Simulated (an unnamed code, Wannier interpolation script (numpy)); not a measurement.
# Strain and the Hall conductivities of LuBi

Aim: follow the Hall conductivities of LuBi as the cell is strained.

Main program and level: unnamed code; PBEsol, plane waves, spinors with spin–orbit coupling; Wannier interpolation.

## Step 1: The structure

It takes space group Fm-3m (No. 225, cubic). The conventional cell has a = 6.204 Å, b = 6.204 Å, c = 6.204 Å, α = 90.00°, β = 90.00°, γ = 90.00°. Nearest to Lu lie 6 Bi at 3.10 Å. Nearest to Bi lie 6 Lu at 3.10 Å. Farther neighbours are not listed.

As a file:

```cif
data_structure
_symmetry_space_group_name_H-M 'P 1'
_symmetry_Int_Tables_number 1
_cell_length_a 4.3868
_cell_length_b 4.3868
_cell_length_c 4.3868
_cell_angle_alpha 60.000
_cell_angle_beta 60.000
_cell_angle_gamma 60.000
_cell_volume 59.70
loop_
_atom_site_label
_atom_site_type_symbol
_atom_site_fract_x
_atom_site_fract_y
_atom_site_fract_z
_atom_site_occupancy
Lu1 Lu 0.50000 0.50000 0.50000 1
Bi2 Bi 0.00000 0.00000 0.00000 1
```

The cell is taken from the Materials Project. The cell comes from a database of computed structures and need not be a phase that has been made.

## Step 2: SCF on spinors, the unnamed code

Without spin–orbit coupling the spin Hall conductivity of a non-magnetic crystal vanishes, so the run uses two-component states. It also sets the energy scale for the windows of the Wannier step. A path through the zone is solved too, as a test for the model.

Contents of input.yaml:

```yaml
crystal:
  lattice:
    - [0.0, 3.1019669897, 3.1019669897]
    - [3.1019669897, 0.0, 3.1019669897]
    - [3.1019669897, 3.1019669897, 0.0]
  atoms:
    - { symbol: Lu, position: [0.5, 0.5, 0.5] }
    - { symbol: Bi, position: [0.0, 0.0, 0.0] }
kpoints:
  mp_grid: { grid: [6, 6, 6] }
  band_path:
    path:
      - [0.0, 0.0, 0.0]
      - [0.5, 0.0, 0.5]
      - [0.625, 0.25, 0.625]
      - [0.375, 0.375, 0.75]
      - [0.0, 0.0, 0.0]
      - [0.5, 0.5, 0.5]
    npoints: 15
scf:
  occupations: { method: fermi_dirac, width: 0.05 }
  n_extra_bands: 20
  max_iter: 120
hamiltonian:
  xc: pbesol
magnetization:
  noncollinear: true
  spin_orbit: true
output:
  write_bands: true
  eigenvalues: true
checkpoint:
  write: ck
```

Started as:

```
$ dft run input.yaml --threads 4 --pin off --max-ram 9216MiB --backend cpu --events-out ev --progress --plain --runs-dir out
```

Numbers of over 12 decimals in the logs are rounded to 6 here.

What it wrote:

```text
scf.n_extra_bands = 20 over 40 filled bands (N_el = 40.0): the run solves 60 bands
Engine: dft, x86_64-unknown-linux-gnu
Pseudopotentials: kind: paw_fr
Pseudopotential: Lu, paw_fr, valence charge 25, recommended cutoff 420 eV (normal), Lu.paw#standard-fr
Pseudopotential: Bi, paw_fr, valence charge 15, recommended cutoff 420 eV (normal), Bi.paw#standard-fr
Functional definition: PBEsol
[...]
k-point 0: bands = [... 36 lower, 13.6454, 13.6454, 13.6454, 13.6454, 13.8744, 13.8744, 14.2549, 14.2549, ... 16 higher]
  k-point 1: bands = [... 36 lower, 11.9131, 11.9131, 12.5583, 12.5583, 13.8799, 13.8799, 14.1416, 14.1416, ... 16 higher]
  k-point 2: bands = [... 36 lower, 10.6913, 10.6913, 11.4882, 11.4882, 14.2627, 14.2627, 14.8721, 14.8721, ... 16 higher]
  k-point 15: bands = [... 36 lower, 10.0109, 10.0109, 10.6048, 10.6048, 13.8899, 13.8899, 14.7203, 14.7203, ... 16 higher]
[key lines of the parts left out:]
SCF converged after 8 iterations
Magnetization: |M| = 0.0000 μB,  M = (+0.0000, +0.0000, +0.0000) μB
Free energy (F): -26912.622002 eV
Fermi energy:    12.644013 eV
```

It took 9.7 s on 4 threads of Intel Xeon Platinum 8488C (Sapphire Rapids), shared host; peak memory 0.73 GiB; 36 s of CPU time.

This step gave:

| Property | Result |
| --- | --- |
| Fermi energy | 12.64 eV |

The run, held to time reversal, converged; its Fermi energy lies at 12.64 eV on this program's zero.

## Step 3: Wannier functions

The dense sums are done on a tight-binding model made from this coarse mesh. The frozen window covers the Fermi energy, where the model has to be best; the outer window reaches high to give the trial orbitals states to project on.

Trial orbitals: Lu 6s, Lu 6p, Lu 5d, Lu 4f, Bi 6s and Bi 6p (40 spinor functions). The windows are counted from the Fermi energy of the run before: outer to 25.9 eV above it, frozen to 3.0 eV.

input.yaml, the sections that differ from step 2:

```yaml
kpoints:
  mp_grid: { grid: [6, 6, 6] }
checkpoint:
  read: ck
output:
  wannier:
    kmesh: [4, 4, 4]
    projections:
      - { species: Lu, l: s, shell: 6 }
      - { species: Lu, l: p, shell: 6 }
      - { species: Lu, l: d, shell: 5 }
      - { species: Lu, l: f, shell: 4 }
      - { species: Bi, l: s, shell: 6 }
      - { species: Bi, l: p, shell: 6 }
    seedname: w
    disentanglement:
      window: [0.87, 38.5]
      frozen_window: [0.87, 15.64]
      conv_tol: 1.0e-07
      mix: 1.0
    minimise: true
    conv_tol: 1.0e-05
    max_iter: 1500
    write_tb: true
# crystal, scf, hamiltonian, magnetization: as in step 2
```

What it wrote:

```text
Lu: projections on atomic orbitals take those of the free atom [Kr 4d10] 4f14 5s2 5p6 5d1 6s2, of charge +0.00 (hamiltonian.pseudopotentials.projection_atoms); the dataset's partial waves leave at most 6.8e-7 of an orbital's norm unspanned inside its sphere
[...]
WARN: <dir> 422 periodic images of 418 elements of H(R) lie 4.88e-4 to 1.95e-3 Å beyond their element's nearest image, near the 9.77e-4 Å window within which an element is shared among its images; whether they share it moves the interpolated H(k) by 3.3e-2 eV (Frobenius norm, root mean square over the Brillouin zone); at the model's own mesh points H(k) does not change
[key lines of the parts left out:]
SCF converged after 2 iterations
Magnetization: |M| = 0.0000 μB,  M = (+0.0000, +0.0000, +0.0000) μB
Free energy (F): -26912.622002 eV
Fermi energy:    12.644006 eV
```

Run time: 22 s. Hardware: 4 threads; peak memory 1 GiB; 69 s of CPU time.

This step gave:

```yaml
gauge_invariant_spread: 35.53 Å²
total_spread: 44.82 Å²
line_searches_of_the_spread: 81
subspace_iterations: 32
mean_miss_of_frozen_states_between_mesh_points: 0.01171 eV
```

The run warns that some states missed the solver's threshold; the test on the path below shows whether that reached the model.

## Step 4: Interpolation on dense meshes

The spin Berry curvature peaks sharply where spin–orbit coupling splits states near the Fermi energy, so the sum is repeated on finer meshes, and a temperature smooths the occupation step.

A script picks the subspace from the projections, lowers the spread by a short descent, and takes spin and orbital operators from the orthonormalised projections. Pairs of states closer than 0.02 eV are damped in the spin and orbital sums (the key broadening serves the optics alone). Meshes are rounded to multiples of the Wannier mesh, and the results are averaged over the point group, which imposes its zeros and equalities. The tops of the windows are set anew from the energies on the Wannier mesh. The key l_leaves_out drops the listed p shells from the orbital operator. 

Contents of berry.in:

```
seed = w
model = projections
fermi_energy = 12.64401
temperature = 300
threads = 4
electrons = 22
meshes = 20 20 20  48 48 48  72 72 72
reduce_mesh = true
outer_window = 0.87 38.41
frozen_window = 0.87 15.64
subspace_iterations = 15
spread_steps = 150
start = atomic
l_leaves_out = 2  # p shells of the metals
broadening = 0.2
bands_file = bands.tsv
path = 0 0 0  0.5 0 0.5  0.625 0.25 0.625  0.375 0.375 0.75  0 0 0  0.5 0.5 0.5
check_window = 1.5
```

Started as:

```
$ python berry.py berry.in
```

What it wrote:

```text
Wannier interpolation of Berry-phase quantities

 bands 98, functions 40, k-points 64 (4 4 4), neighbours 8
 states in the outer window: 70 to 78; frozen: 26 to 34
 subspace: Omega_I = 35.3072 A^2 after 15 iterations; least singular value of the projections 1.71e-01; spread descent 24 steps; share on the trial orbitals 0.9893
 total spread 61.2450 A^2
   n      centre (A)                     spread (A^2)
   1    3.1020    3.1020    3.1020     2.7540
   2    3.1020    3.1020    3.1020     2.7540
   3    3.1020    3.1020    3.1020     3.1858
   4    3.1020    3.1020    3.1020     3.1858
   5    3.1020    3.1020    3.1020     3.1858
   6    3.1020    3.1020    3.1020     3.1858
[...]
sums are averaged over 96 operations of the point group (48 with time reversal)
 Fermi level of the model for 22 electrons at 300 K: 12.7029 eV (+59 meV from the typed one)

 bands on the path within 1.5 eV of the Fermi level: miss against the run's own, r.m.s. 24.8 meV, largest 69 meV (660 levels)
 model ready after 10 s

 anomalous Hall conductivity at the Fermi level (S/cm)
   mesh            T = 0: yz          zx          xy    |  T: yz          zx          xy       seconds   points summed
   20   20   20          0.0         0.0         0.0  |         0.0         0.0         0.0       7.8      8000
   48   48   48          0.0         0.0         0.0  |         0.0         0.0         0.0       4.6      4608
   72   72   72          0.0         0.0         0.0  |         0.0         0.0         0.0      11.7     12480
 mesh 20 20 20: spin Hall z:xy x:yz y:zx     -28.0     -28.0     -28.0; orbital     -70.2     -70.2     -70.2; Nernst   0.000   0.000   0.000
 mesh 48 48 48: spin Hall z:xy x:yz y:zx     -27.2     -27.2     -27.2; orbital     -70.9     -70.9     -70.9; Nernst   0.000   0.000   0.000
 mesh 72 72 72: spin Hall z:xy x:yz y:zx     -27.2     -27.2     -27.2; orbital     -71.2     -71.2     -71.2; Nernst   0.000   0.000   0.000
 largest part removed by the averaging on the shifted mesh 20 20 20 (noise of model and mesh): ahc 0, shc 3, ohc 5

 at the Fermi level, T = 300 K: states below 22.000, density of states 0.375 /eV a cell
[...]
plasma energies xx yy zz (eV):    2.729    2.729    2.729
[...]
spin Hall conductivity ((hbar/e) S/cm); rows current, columns field
   x         0.0        0.0        0.0
             0.0        0.0      -27.2
             0.0       27.2        0.0
   y         0.0        0.0       27.2
             0.0        0.0        0.0
           -27.2        0.0        0.0
   z         0.0      -27.2        0.0
            27.2        0.0        0.0
             0.0        0.0        0.0
 orbital (atom-centred) Hall conductivity ((hbar/e) S/cm); rows current, columns field
   x         0.0        0.0        0.0
             0.0        0.0      -71.2
             0.0       71.2        0.0
   y         0.0        0.0       71.2
             0.0        0.0        0.0
           -71.2        0.0        0.0
   z         0.0      -71.2        0.0
            71.2        0.0        0.0
             0.0        0.0        0.0
[...]
done after 34 s
```

The job ended after 35 s (4 threads; peak memory 0.43 GiB).

Counting electrons on the dense mesh moves the Fermi energy by +59 meV from the typed one; the mesh and smearing of the self-consistent run and the miss of the model all enter. All sums of the script use the moved value.

The model follows the run's bands within 1.5 eV of the Fermi energy to 25 meV r.m.s. and 69 meV at worst, inside the 50 and 400 meV that were set as limits.

On the meshes from coarse to fine the spin Hall component z:xy at 300 K reads -28, -27 and -27 (hbar/e) S/cm. The value is small.

T = 300 K, mesh [72, 72, 72]. Spin Hall conductivity, z:xy = x:yz = y:zx against shift of the Fermi energy, zero at the neutral filling:

shift of the Fermi energy (eV), spin Hall conductivity, z:xy = x:yz = y:zx ((hbar/e) S/cm) and a bar from the least value:
```
    -1.50        507 ##############################
    -1.40        454 ############################
    -1.35        428 ############################
    -1.25        376 ##########################
    -1.20        350 #########################
    -1.10        296 #######################
    -1.00        242 ######################
    -0.95        215 #####################
    -0.85        161 ###################
    -0.75        107 #################
    -0.70         78 ################
    -0.60         12 ##############
    -0.55        -29 #############
    -0.45        -58 ############
    -0.35          0 ##############
    -0.30          6 ##############
    -0.20          1 ##############
    -0.10        -12 ##############
    -0.05        -19 #############
     0.00        -27 #############
     0.05        -35 #############
     0.10        -43 #############
     0.20        -60 ############
     0.30        -77 ###########
     0.35        -86 ###########
     0.45       -104 ###########
     0.55       -123 ##########
     0.60       -135 ##########
     0.70       -159 #########
     0.75       -176 ########
     0.85       -219 #######
     0.95       -280 #####
     1.00       -301 ####
     1.10       -361 ###
     1.20       -440 
     1.25       -435 
     1.35       -367 ##
     1.40       -356 ###
     1.50       -402 #
```

## Step 5: The state with spin–orbit coupling, the unnamed code

The cell is changed (volume strain +0.030, counted from the unstrained cell), and the chain is run anew.

The cell differs from the one that the last finished run ended in (a 4.387 → 4.430 Å, b 4.387 → 4.430 Å, c 4.387 → 4.430 Å).

input.yaml, the sections that differ from step 3:

```yaml
crystal:
  lattice:
    - [0.0, 3.13268153, 3.13268153]
    - [3.13268153, 0.0, 3.13268153]
    - [3.13268153, 3.13268153, 0.0]
  atoms:
    - { symbol: Lu, position: [0.5, 0.5, 0.5] }
    - { symbol: Bi, position: [0.0, 0.0, 0.0] }
kpoints:
  mp_grid: { grid: [6, 6, 6] }
  band_path:
    path:
      - [0.0, 0.0, 0.0]
      - [0.5, 0.0, 0.5]
      - [0.625, 0.25, 0.625]
      - [0.375, 0.375, 0.75]
      - [0.0, 0.0, 0.0]
      - [0.5, 0.5, 0.5]
    npoints: 15
output:
  write_bands: true
  eigenvalues: true
checkpoint:
  write: ck
# scf, hamiltonian, magnetization: as in step 3
```

Started as:

```
$ dft run input.yaml --threads 4 --pin off --max-ram 9216MiB --backend cpu --events-out ev --progress --plain --runs-dir out
```

What it wrote:

```text
[...]
Crystal: 2 atoms, lattice volume = 61.486 Å³
Basis set: ecut = 420 eV, 1243 PW (Γ)
Bands: 60, of which v1, the nominal top of the filled ones, is band 40 counted from 1 (39 counted from 0)
Symmetry: 48 space group operations + 48 with time reversal
[...]
k-points: 16 of 216
Projection manifold: j_resolved (fully-relativistic pseudo-atomic orbitals)
[...]
k-point 0: bands = [... 36 lower, 13.1988, 13.1988, 13.1988, 13.1988, 13.4264, 13.4264, 13.7287, 13.7287, ... 16 higher]
  k-point 1: bands = [... 36 lower, 11.4543, 11.4543, 12.1102, 12.1102, 13.3923, 13.3923, 13.6784, 13.6784, ... 16 higher]
  k-point 2: bands = [... 36 lower, 10.2826, 10.2826, 11.0752, 11.0752, 13.7659, 13.7659, 14.3862, 14.3862, ... 16 higher]
  k-point 15: bands = [... 36 lower, 9.6131, 9.6131, 10.1915, 10.1915, 13.4206, 13.4206, 14.1692, 14.1692, ... 16 higher]
[key lines of the parts left out:]
SCF converged after 8 iterations
Magnetization: |M| = 0.0000 μB,  M = (+0.0000, +0.0000, +0.0000) μB
Free energy (F): -26912.586415 eV
Fermi energy:    12.200338 eV
```

Run time: 8.8 s. Hardware: 4 threads; peak memory 0.75 GiB; 33 s of CPU time.

This step gave:

```
Fermi energy : 12.20 eV
```

The run, held to time reversal, converged; its Fermi energy lies at 12.20 eV on this program's zero.

## Step 6: The Wannier set

The Wannier step is made anew for this run.

Trial orbitals: Lu 6s, Lu 6p, Lu 5d, Lu 4f, Bi 6s and Bi 6p (40 spinor functions). The windows are counted from the Fermi energy of the run before: outer to 25.4 eV above it, frozen to 3.0 eV.

input.yaml, the sections that differ from step 5:

```yaml
kpoints:
  mp_grid: { grid: [6, 6, 6] }
checkpoint:
  read: ck
output:
  wannier:
    kmesh: [4, 4, 4]
    projections:
      - { species: Lu, l: s, shell: 6 }
      - { species: Lu, l: p, shell: 6 }
      - { species: Lu, l: d, shell: 5 }
      - { species: Lu, l: f, shell: 4 }
      - { species: Bi, l: s, shell: 6 }
      - { species: Bi, l: p, shell: 6 }
    seedname: w
    disentanglement: { window: [0.55, 37.55], frozen_window: [0.55, 15.2] }
# crystal, scf, hamiltonian, magnetization: as in step 5
```

What it wrote:

```text
[...]
Crystal: 2 atoms, lattice volume = 61.486 Å³
Basis set: ecut = 420 eV, 1243 PW (Γ)
Bands: 60, of which v1, the nominal top of the filled ones, is band 40 counted from 1 (39 counted from 0)
Symmetry: 48 space group operations + 48 with time reversal
[...]
k-points: 16 of 216
Projection manifold: j_resolved (fully-relativistic pseudo-atomic orbitals)
[...]
k-point 0: bands = [... 36 lower, 13.1988, 13.1988, 13.1988, 13.1988, 13.4264, 13.4264, 13.7287, 13.7287, ... 16 higher]
  k-point 1: bands = [... 36 lower, 11.4543, 11.4543, 12.1102, 12.1102, 13.3923, 13.3923, 13.6784, 13.6784, ... 16 higher]
  k-point 2: bands = [... 36 lower, 10.2826, 10.2826, 11.0752, 11.0752, 13.7659, 13.7659, 14.3862, 14.3862, ... 16 higher]
  k-point 15: bands = [... 36 lower, 9.6131, 9.6131, 10.1915, 10.1915, 13.4206, 13.4206, 14.1692, 14.1692, ... 16 higher]
[key lines of the parts left out:]
SCF converged after 2 iterations
Magnetization: |M| = 0.0000 μB,  M = (+0.0000, +0.0000, +0.0000) μB
Free energy (F): -26912.586415 eV
Fermi energy:    12.200334 eV
```

Wall time 19 s (4 threads); peak memory 1 GiB.

The run warns that some states missed the solver's threshold; the test on the path below shows whether that reached the model.

The run wrote the overlaps, projections and energies for the next step.

## Step 7: Interpolation on dense meshes

The script again builds its own model from the overlaps and sums it.

Contents of berry.in:

```
seed = w
model = projections
fermi_energy = 12.20034
temperature = 300
threads = 4
electrons = 22
meshes = 20 20 20  48 48 48  68 68 68
reduce_mesh = true
outer_window = 0.55 37.46
frozen_window = 0.55 15.20
subspace_iterations = 15
spread_steps = 150
start = atomic
l_leaves_out = 2  # p shells of the metals
broadening = 0.1
bands_file = bands.tsv
path = 0 0 0  0.5 0 0.5  0.625 0.25 0.625  0.375 0.375 0.75  0 0 0  0.5 0.5 0.5
check_window = 1.5
```

Started as:

```
$ python berry.py berry.in
```

What it wrote:

```text
Wannier interpolation of Berry-phase quantities

 bands 98, functions 40, k-points 64 (4 4 4), neighbours 8
 states in the outer window: 66 to 78; frozen: 28 to 34
 subspace: Omega_I = 35.6963 A^2 after 15 iterations; least singular value of the projections 1.78e-01; spread descent 24 steps; share on the trial orbitals 0.9899
 total spread 61.8328 A^2
   n      centre (A)                     spread (A^2)
   1    3.1327    3.1327    3.1327     2.7751
   2    3.1327    3.1327    3.1327     2.7751
   3    3.1327    3.1327    3.1327     3.2274
   4    3.1327    3.1327    3.1327     3.2274
   5    3.1327    3.1327    3.1327     3.2274
   6    3.1327    3.1327    3.1327     3.2274
[...]
sums are averaged over 96 operations of the point group (48 with time reversal)
 Fermi level of the model for 22 electrons at 300 K: 12.2627 eV (+62 meV from the typed one)

 bands on the path within 1.5 eV of the Fermi level: miss against the run's own, r.m.s. 22.9 meV, largest 62 meV (700 levels)
 model ready after 10 s

 anomalous Hall conductivity at the Fermi level (S/cm)
   mesh            T = 0: yz          zx          xy    |  T: yz          zx          xy       seconds   points summed
   20   20   20          0.0         0.0         0.0  |         0.0         0.0         0.0       8.0      8000
   48   48   48          0.0         0.0         0.0  |         0.0         0.0         0.0       5.9      4608
   68   68   68          0.0         0.0         0.0  |         0.0         0.0         0.0      12.3     10560
 mesh 20 20 20: spin Hall z:xy x:yz y:zx      -7.5      -7.5      -7.5; orbital    -105.5    -105.5    -105.5; Nernst   0.000   0.000   0.000
 mesh 48 48 48: spin Hall z:xy x:yz y:zx      -6.7      -6.7      -6.7; orbital    -105.4    -105.4    -105.4; Nernst   0.000   0.000   0.000
 mesh 68 68 68: spin Hall z:xy x:yz y:zx      -6.3      -6.3      -6.3; orbital    -105.5    -105.5    -105.5; Nernst   0.000   0.000   0.000
 largest part removed by the averaging on the shifted mesh 20 20 20 (noise of model and mesh): ahc 0, shc 2, ohc 3

 at the Fermi level, T = 300 K: states below 22.000, density of states 0.376 /eV a cell
[...]
plasma energies xx yy zz (eV):    2.647    2.647    2.647
[...]
spin Hall conductivity ((hbar/e) S/cm); rows current, columns field
   x         0.0        0.0        0.0
             0.0        0.0       -6.3
             0.0        6.3        0.0
   y         0.0        0.0        6.3
             0.0        0.0        0.0
            -6.3        0.0        0.0
   z         0.0       -6.3        0.0
             6.3        0.0        0.0
             0.0        0.0        0.0
 orbital (atom-centred) Hall conductivity ((hbar/e) S/cm); rows current, columns field
   x         0.0        0.0        0.0
             0.0        0.0     -105.5
             0.0      105.5        0.0
   y         0.0        0.0      105.5
             0.0        0.0        0.0
          -105.5        0.0        0.0
   z         0.0     -105.5        0.0
           105.5        0.0        0.0
             0.0        0.0        0.0
[...]
done after 36 s
```

Wall time 36 s (4 threads); peak memory 0.43 GiB.

Counting electrons on the dense mesh moves the Fermi energy by +62 meV from the typed one; the mesh and smearing of the self-consistent run and the miss of the model all enter. All sums of the script use the moved value.

The model follows the run's bands within 1.5 eV of the Fermi energy to 23 meV r.m.s. and 62 meV at worst, inside the 50 and 400 meV that were set as limits.

On the meshes from coarse to fine the spin Hall component z:xy at 300 K reads -8, -7 and -6 (hbar/e) S/cm. The value is small.

(Continued in part 2 of 2.)

[Logs and program files are shortened in this print: banners, set-up blocks, solver, clock and traceback lines can be left out without a mark of their own.]

[Logs are printed without paths, hosts, clocks, repeated set-up lines and the standing remarks that a program may print on its own settings, such as how far it seeks lower states.]

[Hosts, paths, dates, database ids (printed as entryN), source tags and the programs' standing remarks are cut or masked in the printed files.]

[Where a cell is said to come from a database of computed structures, the database is the Materials Project.]

[Lattice constants of own cells that a recipe calls measured were typed without a cited source.]
